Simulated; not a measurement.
**KBr (Fm-3m): H_Br, q = +1**

Aim: the structure, spin and electronic states of H_Br in KBr (Fm-3m) with charge +1. The model is a cell of 54 host atoms with 1 Br taken out and 1 H put in.

Calculated with an electronic-structure code; plane-wave PAW DFT, PBEsol; relaxation and single points of a defect supercell at fixed charge in a uniform background.

## 1. Set-up

The cell holds 54 atoms: 27 K, 26 Br and 1 H. Cell: a = 13.895 Å, b = 13.895 Å, c = 13.895 Å, α = 60.0°, β = 60.0°, γ = 60.0°. It derives from KBr (space group Fm-3m). Nearest the centre at fractional (0.500, 0.500, 0.500): H28 at 0.00 Å, K51 at 3.27 Å, K47 at 3.27 Å, K35 at 3.27 Å, K45 at 3.27 Å, K29 at 3.27 Å, K33 at 3.27 Å, Br10 at 4.63 Å. The cell carries charge +1.

Structure file:

```xyz
54
Lattice="0.0000 9.8249 9.8249 9.8249 0.0000 9.8249 9.8249 9.8249 0.0000" Properties=species:S:1:pos:R:3 pbc="T T T"
K     0.0000    0.0000    0.0000
Br    3.2750    3.2750    3.2750
K     3.2750    3.2750    0.0000
Br    6.5499    6.5499    3.2750
K     6.5499    6.5499    0.0000
Br    9.8249    9.8249    3.2750
K     3.2750    0.0000    3.2750
Br    6.5499    3.2750    6.5499
K     6.5499    3.2750    3.2750
Br    9.8249    6.5499    6.5499
K     9.8249    6.5499    3.2750
Br   13.0999    9.8249    6.5499
K     6.5499    0.0000    6.5499
Br    9.8249    3.2750    9.8249
K     9.8249    3.2750    6.5499
Br   13.0999    6.5499    9.8249
K    13.0999    6.5499    6.5499
Br   16.3748    9.8249    9.8249
K     0.0000    3.2750    3.2750
Br    3.2750    6.5499    6.5499
K     3.2750    6.5499    3.2750
Br    6.5499    9.8249    6.5499
K     6.5499    9.8249    3.2750
Br    9.8249   13.0999    6.5499
K     3.2750    3.2750    6.5499
Br    6.5499    6.5499    9.8249
K     6.5499    6.5499    6.5499
H     9.8249    9.8249    9.8249
K     9.8249    9.8249    6.5499
Br   13.0999   13.0999    9.8249
K     6.5499    3.2750    9.8249
Br    9.8249    6.5499   13.0999
K     9.8249    6.5499    9.8249
Br   13.0999    9.8249   13.0999
K    13.0999    9.8249    9.8249
Br   16.3748   13.0999   13.0999
K     0.0000    6.5499    6.5499
Br    3.2750    9.8249    9.8249
K     3.2750    9.8249    6.5499
Br    6.5499   13.0999    9.8249
K     6.5499   13.0999    6.5499
Br    9.8249   16.3748    9.8249
K     3.2750    6.5499    9.8249
Br    6.5499    9.8249   13.0999
K     6.5499    9.8249    9.8249
Br    9.8249   13.0999   13.0999
K     9.8249   13.0999    9.8249
Br   13.0999   16.3748   13.0999
K     6.5499    6.5499   13.0999
Br    9.8249    9.8249   16.3748
K     9.8249    9.8249   13.0999
Br   13.0999   13.0999   16.3748
K    13.0999   13.0999   13.0999
Br   16.3748   16.3748   16.3748
```

Screening for the image-charge correction: ε∞ = 2.62, ε0 = 5.31, from a response run on this crystal (DFPT, PBEsol) at that run's own cell.

The cell's shortest repeat is 13.9 Å.

The run is spin-polarised, with the moment locked to 1 μB.

## 2. Relaxation, PBEsol

Each atom starts 0.05 Å or so off its site in a random direction: a symmetric start keeps its symmetry, and would miss off-centre moves and Jahn–Teller distortions. Forces are taken at one point at (¼, ¼, ¼). The cell holds 1 electron fewer than the neutral one, with a uniform background that keeps it neutral on the whole. The electron count is odd, so at least one spin is unpaired; this run locks the moment at 1 μB.

Input file qp1_M1.relax/input.yaml:

```yaml
crystal:
  lattice:
    - [0.0, 3.27496591, 3.27496591]
    - [3.27496591, 0.0, 3.27496591]
    - [3.27496591, 3.27496591, 0.0]
  atoms:
    - { symbol: K, position: [0.0, 0.0, 0.0] }
    - { symbol: Br, position: [0.5, 0.5, 0.5] }
  supercell: [3, 3, 3]
  defects: [{ substitution: { at: 27, symbol: H } }]
total_charge: 1
basis:
  ecutwfc: 420
  xc_grid: 2
hamiltonian:
  xc: pbesol
  pseudopotentials: { kind: paw, paw: { folder: soft_1 }, xc_functional: pbe }
kpoints:
  mp_grid: { grid: [1, 1, 1], shift: [0.25, 0.25, 0.25] }
magnetization:
  spin_polarized: true
  initial_magnetization: 1
  spin_locking: { lock_magnetization: hard }
scf:
  occupations: { method: fixed }
  max_iter: 80
output:
  forces: true
  charged_corrections: { epsilon: 2.62, static_epsilon: 5.31 }
relax:
  f_tol: 0.02
  max_steps: 80
  random_displacement: { amplitude: 0.05, seed: 2291 }
checkpoint:
  write: "../qp1_M1.relax.run"
  compress: false
  write_wavefunctions: true
  write_every: 100000
```

Started as:

```
dft run input.yaml --threads 8 --pin off --max-ram 15073MiB --backend cpu --events-out ev --progress --plain --runs-dir out
```

Numbers of over 12 decimals in the logs are rounded to 6 here.

What it wrote:

```text
[... repeated set-up lines and file paths are left out, and long positions are rounded to six places ...]
Engine: dft, aarch64-unknown-linux-gnu
Pseudopotentials: kind: paw
Pseudopotential: K, paw, valence charge 9, recommended cutoff 420 eV (normal), soft_1/K.paw
Pseudopotential: Br, paw, valence charge 7, recommended cutoff 420 eV (normal), soft_1/Br.paw
Pseudopotential: H, paw, valence charge 1, recommended cutoff 420 eV (normal), soft_1/H.paw
Functional definition: PBEsol
  exchange = pbesol_x
  correlation = pbesol_c
Crystal: 54 atoms, lattice volume = 1896.768 Å³
Basis set: ecut = 420 eV, 37117 PW (Γ), exchange–correlation on 192×192×192 points (8 copies of the dense FFT grid, shifted against one another)
Bands: 267, of which v1, the nominal top of the filled ones, is band 213 counted from 1 (212 counted from 0)
Symmetry: 1 space group operations
k-points: 1
Non-local potential: K, projectors of the file, l = 0: 3, l = 1: 2, l = 2: 2
Non-local potential: Br, projectors of the file, l = 0: 2, l = 1: 2, l = 2: 2
Non-local potential: H, projectors of the file, l = 0: 2, l = 1: 1
PAW form: soft (Blöchl's): semilocal exchange-correlation on the pseudo side does not see the compensation charge
PAW frozen core: K, regenerated for the run's functional, and the local potential with it (the file was generated under x = pbe(κ = 0.804, μ = 0.219515), c = pbe(β = 0.066725))
PAW frozen core: Br, regenerated for the run's functional, and the local potential with it (the file was generated under x = pbe(κ = 0.804, μ = 0.219515), c = pbe(β = 0.066725))
PAW one-centre angular grid: K, 110 points (default); XC on 64 Gauss nodes
PAW one-centre angular grid: Br, 110 points (default); XC on 64 Gauss nodes
PAW one-centre angular grid: H, 110 points (default); XC on 64 Gauss nodes
Initial density: superposition of atomic densities (chi_scale 0.1, normalization cell, long waves kept (reshape's long-wave potential 0.22 eV rms))
Starting moments: Σ|m| = 1 μB on 54 of 54 sites
Initial wavefunctions: pseudopotential atomic-orbital guess
Functional: x = pbesol(κ = 0.804, μ = 0.123457), c = pbesol(β = 0.046)
SCF iter   1: F=—  HF=-112209.831657 eV  |F-HF|=—  |Δ(HF+E_count)|=         —  Δρ=1.96e-2 (↑1.84e-2 ↓1.96e-2)  dr2=5.02e1  dr2_m=2.31e-2  M=1.000 μB ∫|m|=1.036 μB  β_m=0.30  ethr=3.10e-3  ⟨swp⟩=5.0  Hψ=1534  notcnv=0  defer=104
preconditioner: auto → Resta (q_TF=auto, 2.126 Å⁻¹)  ε∞=2.3  [insulator: Δε(μ)=0.014 eV  Ē_g=14.158 eV  n_scr=330 (ndim 8)  ℏωp=16.4 eV  f_vac=0.000  ε∞_Penn≈2.3]
spin=Collinear: Resta preconditioning applied to the charge; magnetization (m = ρ↑ − ρ↓) channel mixes plain (no charge-response kernel on spin).
SCF iter   2: F=—  HF=-112195.796428 eV  |F-HF|=—  |Δ(HF+E_count)|=    1.40e1  Δρ=1.09e-2 (↑1.01e-2 ↓1.09e-2)  dr2=1.72e1  dr2_m=1.41e-2  M=1.000 μB ∫|m|=1.041 μB  β_m=0.49  ethr=3.10e-3  ⟨swp⟩=3.5  Hψ=1130  notcnv=0  defer=103
SCF iter   3: F=—  HF=-112190.121068 eV  |F-HF|=—  |Δ(HF+E_count)|=    5.68e0  Δρ=8.33e-3 (↑2.79e-3 ↓8.33e-3)  dr2=4.58e0  dr2_m=2.47e-1  M=1.000 μB ∫|m|=1.126 μB  β_m=0.56  ethr=3.10e-3  ⟨swp⟩=3.0  Hψ=1003  notcnv=0  defer=105
SCF iter   4: F=—  HF=-112189.279518 eV  |F-HF|=—  |Δ(HF+E_count)|=   8.42e-1  Δρ=5.25e-3 (↑2.10e-3 ↓5.25e-3)  dr2=1.56e0  dr2_m=1.50e-1  M=1.000 μB ∫|m|=1.084 μB  β_m=0.78  ethr=1.08e-3  ⟨swp⟩=2.5  Hψ=531  notcnv=0  defer=105
SCF iter   5: F=—  HF=-112189.293839 eV  |F-HF|=—  |Δ(HF+E_count)|=   1.43e-2  Δρ=7.82e-3 (↑8.65e-4 ↓7.82e-3)  dr2=4.17e0  dr2_m=2.37e-1  M=1.000 μB ∫|m|=1.275 μB  β_m=0.78  ethr=3.68e-4  ⟨swp⟩=3.5  Hψ=1143  notcnv=0  defer=103  recentre
SCF iter   6: F=—  HF=-112189.341995 eV  |F-HF|=—  |Δ(HF+E_count)|=   4.82e-2  Δρ=3.31e-3 (↑7.00e-4 ↓3.31e-3)  dr2=7.84e-1  dr2_m=5.12e-2  M=1.000 μB ∫|m|=1.048 μB  β_m=0.67  ethr=3.68e-4  ⟨swp⟩=3.5  Hψ=592  notcnv=0  defer=105
SCF iter   7: F=—  HF=-112189.313519 eV  |F-HF|=—  |Δ(HF+E_count)|=   2.85e-2  Δρ=2.12e-3 (↑1.75e-4 ↓2.12e-3)  dr2=3.32e-1  dr2_m=1.92e-2  M=1.000 μB ∫|m|=1.043 μB  β_m=0.65  ethr=1.85e-4  ⟨swp⟩=2.5  Hψ=654  notcnv=0  defer=105
SCF iter   8: F=—  HF=-112189.295280 eV  |F-HF|=—  |Δ(HF+E_count)|=   1.82e-2  Δρ=1.44e-3 (↑5.68e-5 ↓1.44e-3)  dr2=1.57e-1  dr2_m=8.82e-3  M=1.000 μB ∫|m|=1.037 μB  β_m=0.73  ethr=7.80e-5  ⟨swp⟩=2.5  Hψ=585  notcnv=0  defer=105
SCF iter   9: F=—  HF=-112189.280796 eV  |F-HF|=—  |Δ(HF+E_count)|=   1.45e-2  Δρ=3.64e-4 (↑3.76e-5 ↓3.64e-4)  dr2=7.40e-3  dr2_m=6.37e-4  M=1.000 μB ∫|m|=1.033 μB  β_m=0.86  ethr=3.70e-5  ⟨swp⟩=3.5  Hψ=521  notcnv=0  defer=105
SCF iter  10: F=—  HF=-112189.279625 eV  |F-HF|=—  |Δ(HF+E_count)|=   1.17e-3  Δρ=1.05e-4 (↑4.35e-5 ↓1.05e-4)  dr2=1.03e-3  dr2_m=3.36e-5  M=1.000 μB ∫|m|=1.037 μB  β_m=0.82  ethr=1.74e-6  ⟨swp⟩=2.5  Hψ=890  notcnv=0  defer=105
SCF iter  11: F=—  HF=-112189.279489 eV  |F-HF|=—  |Δ(HF+E_count)|=   1.37e-4  Δρ=9.09e-5 (↑1.36e-5 ↓9.09e-5)  dr2=5.56e-4  dr2_m=3.19e-5  M=1.000 μB ∫|m|=1.036 μB  β_m=0.77  ethr=2.42e-7  ⟨swp⟩=2.0  Hψ=768  notcnv=0  defer=105
SCF iter  12: F=—  HF=-112189.279471 eV  |F-HF|=—  |Δ(HF+E_count)|=   1.76e-5  Δρ=5.26e-5 (↑4.95e-6 ↓5.26e-5)  dr2=2.00e-4  dr2_m=1.12e-5  M=1.000 μB ∫|m|=1.036 μB  β_m=0.85  ethr=1.31e-7  ⟨swp⟩=1.5  Hψ=435  notcnv=0  defer=105
SCF iter  13: F=—  HF=-112189.279463 eV  |F-HF|=—  |Δ(HF+E_count)|=   8.36e-6  Δρ=5.22e-6 (↑1.83e-6 ↓5.22e-6)  dr2=1.80e-6  dr2_m=1.18e-7  M=1.000 μB ∫|m|=1.036 μB  β_m=0.78  ethr=2.35e-9  ⟨swp⟩=2.0  Hψ=1350  notcnv=0
SCF iter  14: F=—  HF=-112189.279463 eV  |F-HF|=—  |Δ(HF+E_count)|=   5.82e-8  Δρ=6.30e-6 (↑5.48e-7 ↓6.30e-6)  dr2=2.83e-6  dr2_m=1.76e-7  M=1.000 μB ∫|m|=1.036 μB  β_m=0.86  ethr=4.23e-10  ⟨swp⟩=2.0  Hψ=964  notcnv=0
SCF iter  15: F=-112189.279463 eV  HF=-112189.279463 eV  |F-HF|=3.29e-9  |Δ(HF+E_count)|=   9.37e-8  Δρ=3.48e-7 (↑2.16e-7 ↓3.48e-7)  dr2=1.11e-8  dr2_m=2.65e-10  M=1.000 μB ∫|m|=1.036 μB  ethr=4.23e-10  ⟨swp⟩=2.5  Hψ=968  notcnv=0
SCF 1 converged in 15 iterations: F = -112189.279463 eV  dr2 = 1.11e-8
  greatest PAW one-centre occupation: 0.987 electrons in one spin orbital (limit 2), on the K atom at site 0 (counted from 0), in its partial waves of l = 0
relax step   1: F+E_penalty+E_count = -112189.27946274 eV  Δ(F+E_penalty+E_count) = +0.000e0 eV  max|allowed force component| = 3.584e-1 eV/Å  Δτ_max = 0.0000 Å  (15 SCF iters, dr2 threshold 1.00e-5 eV, accepted)
[... the SCF cycles and remarks between the steps are left out from here to the last step ...]
relax step   2: F+E_penalty+E_count = -112189.72398392 eV  Δ(F+E_penalty+E_count) = -4.445e-1 eV  max|allowed force component| = 2.192e-1 eV/Å  Δτ_max = 0.1689 Å  (7 SCF iters, dr2 threshold 8.03e-6 eV, accepted)
relax step   3: F+E_penalty+E_count = -112189.76889665 eV  Δ(F+E_penalty+E_count) = -4.491e-2 eV  max|allowed force component| = 2.077e-1 eV/Å  Δτ_max = 0.1945 Å  (7 SCF iters, dr2 threshold 3.00e-6 eV, accepted)
relax step   4: F+E_penalty+E_count = -112189.80614875 eV  Δ(F+E_penalty+E_count) = -3.725e-2 eV  max|allowed force component| = 1.478e-2 eV/Å  Δτ_max = 0.0684 Å  (5 SCF iters, dr2 threshold 1.61e-5 eV, accepted)
iter 1 solved again at ethr=4.27e-10 eV; its pass at ethr=3.10e-3 eV (dr2=1.81e-6 eV) is discarded
SCF iter   1: F=—  HF=-112189.806132 eV  |F-HF|=—  |Δ(HF+E_count)|=         —  Δρ=4.95e-6 (↑4.42e-6 ↓4.95e-6)  dr2=1.81e-6  dr2_m=2.05e-8  M=1.000 μB ∫|m|=1.024 μB  β_m=0.30  ethr=4.27e-10  ⟨swp⟩=1.0  Hψ=1414  notcnv=0  defer=105
SCF iter   2: F=—  HF=-112189.806140 eV  |F-HF|=—  |Δ(HF+E_count)|=   7.81e-6  Δρ=3.95e-6 (↑3.21e-6 ↓3.95e-6)  dr2=1.15e-6  dr2_m=1.95e-8  M=1.000 μB ∫|m|=1.024 μB  β_m=0.65  ethr=4.27e-10  ⟨swp⟩=2.0  Hψ=608  notcnv=0  defer=105
SCF iter   3: F=—  HF=-112189.806158 eV  |F-HF|=—  |Δ(HF+E_count)|=   1.89e-5  Δρ=1.23e-6 (↑1.23e-6 ↓9.88e-7)  dr2=1.08e-7  dr2_m=1.40e-8  M=1.000 μB ∫|m|=1.024 μB  β_m=0.82  ethr=2.71e-10  ⟨swp⟩=3.0  Hψ=984  notcnv=0  defer=105
iter 4 did not close the SCF: its close was put off for a magnetic moment that had not settled (scf_convergence_deferred on its scf_iter line)
SCF iter   4: F=-112189.806161 eV  HF=-112189.806161 eV  |F-HF|=1.20e-7  |Δ(HF+E_count)|=   2.23e-6  Δρ=5.41e-7 (↑5.41e-7 ↓4.47e-7)  dr2=3.36e-8  dr2_m=2.24e-9  M=1.000 μB ∫|m|=1.024 μB  β_m=0.91  ethr=2.35e-11  ⟨swp⟩=4.0  Hψ=1482  notcnv=0
SCF iter   5: F=-112189.806161 eV  HF=-112189.806161 eV  |F-HF|=1.01e-8  |Δ(HF+E_count)|=   2.30e-7  Δρ=1.05e-7 (↑1.05e-7 ↓9.26e-8)  dr2=1.18e-9  dr2_m=1.12e-11  M=1.000 μB ∫|m|=1.024 μB  ethr=7.90e-12  ⟨swp⟩=1.0  Hψ=1533  notcnv=0
SCF 5 converged in 5 iterations: F = -112189.806161 eV  dr2 = 1.18e-9
relax step   5: F+E_penalty+E_count = -112189.80616093 eV  Δ(F+E_penalty+E_count) = -1.218e-5 eV  max|allowed force component| = 1.521e-2 eV/Å  Δτ_max = 0.0000 Å  (5 SCF iters, accepted)
NSCF: frozen V_eff on 1 k-points
the search or the solves at the SCF's close seem to have found levels that the self-consistency loop had missed (the run counts 2). By its estimate they hold under 1e-12 electrons; where the run keeps them, the occupations were computed again with them
SCF converged after 5 iterations
Magnetization: 1.0000 μB (213.0000 up, 212.0000 down)
Absolute magnetization: 1.0240 μB (∫|ρ↑−ρ↓|, with the PAW one-centre terms)
Spin contamination: 0.0006 ħ² per cell (⟨S²⟩ above its minimum at these occupations)
Per-site moments (μB) at R_I (Å): [(3.072184170826426e-5, 1.320855), (1.944306411748971e-6, 1.348451), (4.46475363859153e-5, 1.348451), [... 51 left out ...]
Free energy (F): -112189.806161 eV
Harris-Foulkes:  -112189.806161 eV  (|F-HF|=1.01e-8)
Internal energy: -112189.806161 eV  (E = F + TS)
E sigma→0 (E₀):  -112189.806161 eV
Fermi energy:    1.048163 (↑ 1.047787, ↓ 1.048163) eV
--- Per-component energies (eV) ---
  E_band       = -3557.411888
  E_kinetic    = 10323.507932
  E_local      = -22230.212925  (includes V_loc(G=0)·N_el)
  E_nonlocal   = 1713.713210
  E_hartree    = 7436.698860
  E_xc         = -8698.069374
  E_vxc        = -7292.399102  (∫ρ·V_xc dr)
  E_paw        = -79566.808758  (= ΣΔE_a)
  E_vpaw       = -945.418071  (= ΣTr[D̂ρ^β])
  E_aug_tail   = -0.000846  (compensation charges beyond the density's cutoff)
  E_ewald      = -21173.946206
  E_core_change = 5.311946  (= ΣΔE_core)
  E_smearing   = -0.000000  (= −TS)
  E_closure    = -0.000000  (closes the sum)
  E_deformation_potential = 9.474670  (in the stress; not in F)
  Σ components = -112189.806161   (vs F -112189.806161, Δ=0.00e0)
--- Forces (eV/Å), atoms counted from 1 ---
  atom   1  K      0.00178920     0.00243044     0.00211689
  atom   2  Br     0.00082448    -0.00055972     0.00104859
  [... 25 atoms left out ...]
  atom  28  H      0.00018156    -0.00014086     0.00001598
  atom  29  K     -0.00139978    -0.00020571     0.00612985
  [... 3 atoms left out ...]
  atom  33  K      0.00079729     0.00877080     0.00054668
  [... 1 atom left out ...]
  atom  35  K     -0.01346706    -0.00063830     0.00243546
  [... 4 atoms left out ...]
  atom  40  Br    -0.00001836     0.00014356     0.00150315
  [... 3 atoms left out ...]
  atom  44  Br    -0.00176666     0.00138077     0.00093775
  atom  45  K      0.00772538    -0.00042922    -0.00132348
  atom  46  Br     0.00140168     0.00144297     0.00047387
  atom  47  K     -0.00179574    -0.01289532    -0.00033097
  [... 3 atoms left out ...]
  atom  51  K      0.00050900    -0.00023436    -0.01521109
  [... 3 atoms left out ...]
  max |Σ_I F_I| component: 5.84e-7 eV/Å
--- Charged-cell corrections in eV (Makov–Payne, q = +1.000 e, ε = 5.310) ---
  F (periodic)     = -112189.806161  (uncorrected; the corrections below are reported, never added to it)
  E_corr1          = +0.316370  (monopole, q²α_M/2εL)
  F Makov-Payne    = -112189.489791  (F + E_corr1; no measured alignment; for a localised charge, not one spread in a band: unchecked)
  no potential alignment in this run, which stands beside a crystal: run the host's input off dft write-host-input, and read the two finished runs by dft place-levels (neither reads a slab, a wire or a sheet, whose cell leaves a vacuum)
--- Band table (eV) ---
  k-point 0 ↑: bands = ["-26.6968", "-26.6929", "-26.6925", "-26.6918", [... 259 left out ...] "8.9257", "8.9261", "9.0313", "9.0582"]
  k-point 0 ↓: bands = ["-26.6961", "-26.6921", "-26.6918", "-26.6909", [... 259 left out ...] "8.9297", "8.9300", "9.0371", "9.0653"]
--- Relaxed structure (5 steps of the walk, 5 accepted, 0 SCFs on fresh bases) ---
  F+E_penalty+E_count = -112189.80616093 eV   max|allowed force component| = 1.521e-2 eV/Å
  atoms:
    - { symbol: K, position: [-0.000511, 0.000231, 0.000132] }
    - { symbol: Br, position: [0.165799, 0.166671, 0.166588] }
    [... 25 atoms left out ...]
    - { symbol: H, position: [0.506035, 0.498866, 0.499246] }
    - { symbol: K, position: [0.320472, 0.321313, 0.679042] }
    [... 3 atoms left out ...]
    - { symbol: K, position: [0.320472, 0.679196, 0.321100] }
    [... 1 atom left out ...]
    - { symbol: K, position: [0.320085, 0.679299, 0.679428] }
    [... 4 atoms left out ...]
    - { symbol: Br, position: [0.827032, 0.172539, 0.500308] }
    [... 3 atoms left out ...]
    - { symbol: Br, position: [0.826919, 0.500334, 0.172535] }
    - { symbol: K, position: [0.678422, 0.321161, 0.321203] }
    - { symbol: Br, position: [0.827031, 0.500301, 0.500003] }
    - { symbol: K, position: [0.678655, 0.321100, 0.679502] }
    [... 3 atoms left out ...]
    - { symbol: K, position: [0.678676, 0.679680, 0.320781] }
    [... 3 atoms left out ...]
```

Wall time 4.4 min (8 threads of Arm Neoverse N1, shared host); peak memory 5.1 GiB.

The steps of the relaxation:

| step | energy less that of the first step (eV) | largest force component (eV/Å) |
| --- | --- | --- |
| 1 | 0.0000 | 0.3584 |
| 2 | -0.4445 | 0.2192 |
| 3 | -0.4894 | 0.2077 |
| 4 | -0.5267 | 0.0148 |
| 5 | -0.5267 | 0.0152 |

The atoms that moved most (Å, from the sites as typed, ahead of the random displacement, the mean shift of all atoms taken out):

```csv
atom,dx,dy,dz,length
K51,0.001,-0.002,0.248,0.248
K47,0.002,0.247,0.000,0.247
K35,0.246,-0.001,-0.004,0.246
K33,-0.001,-0.243,-0.001,0.243
K45,-0.242,0.000,-0.002,0.242
K29,0.000,-0.001,-0.242,0.242
Br46,-0.001,-0.059,-0.057,0.082
Br34,-0.056,-0.001,-0.059,0.081
```

The largest force component ends at 0.0152 eV/Å, within the tolerance of 0.02 eV/Å. The energy fell by 0.53 eV, counted from the randomly displaced start.

Neighbours of H28 at the end:

```
atom  distance (Å)
 K47         3.467
 K51         3.473
 K45         3.496
 K35         3.544
 K29         3.568
 K33         3.574
Br46         4.475
Br40         4.497
Br44         4.499
Br30         4.529
Br34         4.531
Br24         4.551
```

(Continued in part 2 of 2.)

[Logs are printed without paths, hosts, clocks, repeated set-up lines and the standing remarks that a program may print on its own settings, such as how far it seeks lower states.]

[Hosts, paths, dates, database ids (printed as entryN), source tags and the programs' standing remarks are cut or masked in the printed files.]

[A defect's name tells the site on which it was built; relaxed atoms can leave that site.]

[For some hosts the program warned that the k-mesh of the response run may be too coarse for force constants and the static dielectric constant; such warnings are not shown here.]
